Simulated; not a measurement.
## ZnSe (Stilleite, F-43m): largest Born charge in size, a third of the trace against strain, fitted and tested on a withheld row

System: ZnSe (Stilleite, F-43m), 1 Zn and 1 Se in the cell. From the study “ZnSe (Stilleite, F-43m) under uniaxial strain along [001]”.

Method: DFT LDA, scalar-relativistic, plane waves, PAW; PAW set soft_1. Settings shared by all rows: cutoff 420 eV. The PAW files were made for PBE; the program adapts parts of them to the functional of the run, but their partial waves stay those of PBE, an approximation that was not tested in this session. Only the zone centre was solved, so an instability at another wavevector cannot show here.

Stress is positive in compression; energies are extrapolated to zero smearing, and E0 is that at rest; the edges not held and the atoms are relaxed in each cell.

Computed values, one withheld:

```tsv
strain (%)	largest Born charge in size, a third of the trace (e)
-4	1.9600
-3	?
-2	1.9624
-1	1.9650
0	1.9686
1	1.9729
2	1.9784
3	1.9845
4	1.9915
```

**Question.** Choose a law, fit it, and give the withheld largest Born charge in size, a third of the trace (strain = -3 %).

**Law.** No simple law fixes how Z* follows the strain; it is smooth while the state stays the same, so a cubic is fitted. In symbols, Z* = c0 + c1 x + c2 x² + c3 x³, x in %, with largest Born charge in size, a third of the trace in e.

**Fit.** Least squares on 8 rows gives c0 = 1.96856, c1 = 0.0040004, c2 = 4.4997e-4 and c3 = -3.8942e-6.

```tsv
strain (%)	computed	fit	computed − fit
-4	1.9600	1.96001	-0.00001
-2	1.9624	1.96239	0.00001
-1	1.9650	1.96501	-0.00001
0	1.9686	1.96856	0.00004
1	1.9729	1.97301	-0.00011
2	1.9784	1.97833	0.00007
3	1.9845	1.98451	-0.00001
4	1.9915	1.99151	-0.00001
```

At zero strain Z* changes by 0.203 % for each percent of strain.

**Prediction.** At strain = -3 % the law predicts 1.96071 e. The computed value is 1.9607 e, within one unit of its last digit of the prediction. The row lies between fitted rows, so this is an interpolation. The miss is of the size of the rounding of the printed values.

Wall times in the study that this comes from, which may hold more runs than are used here (LDA, ZnSe, 2 atoms, cutoff 420 eV), all on 4 threads of Arm Neoverse V1, shared host:

| run | k-mesh | runs | wall time |
| --- | --- | --- | --- |
| cell relaxation | 8×8×8 | 1 | 4.5 s |
| cell relaxation | 12×12×12 | 9 | 4.5 to 16 s each |
| DFPT phonons | 12×12×12 | 9 | 64 s to 3.8 min each |

[Logs are printed without paths, hosts, clocks, repeated set-up lines and the standing remarks that a program may print on its own settings, such as how far it seeks lower states.]

[Hosts, paths, dates, database ids (printed as entryN), source tags and the programs' standing remarks are cut or masked in the printed files.]
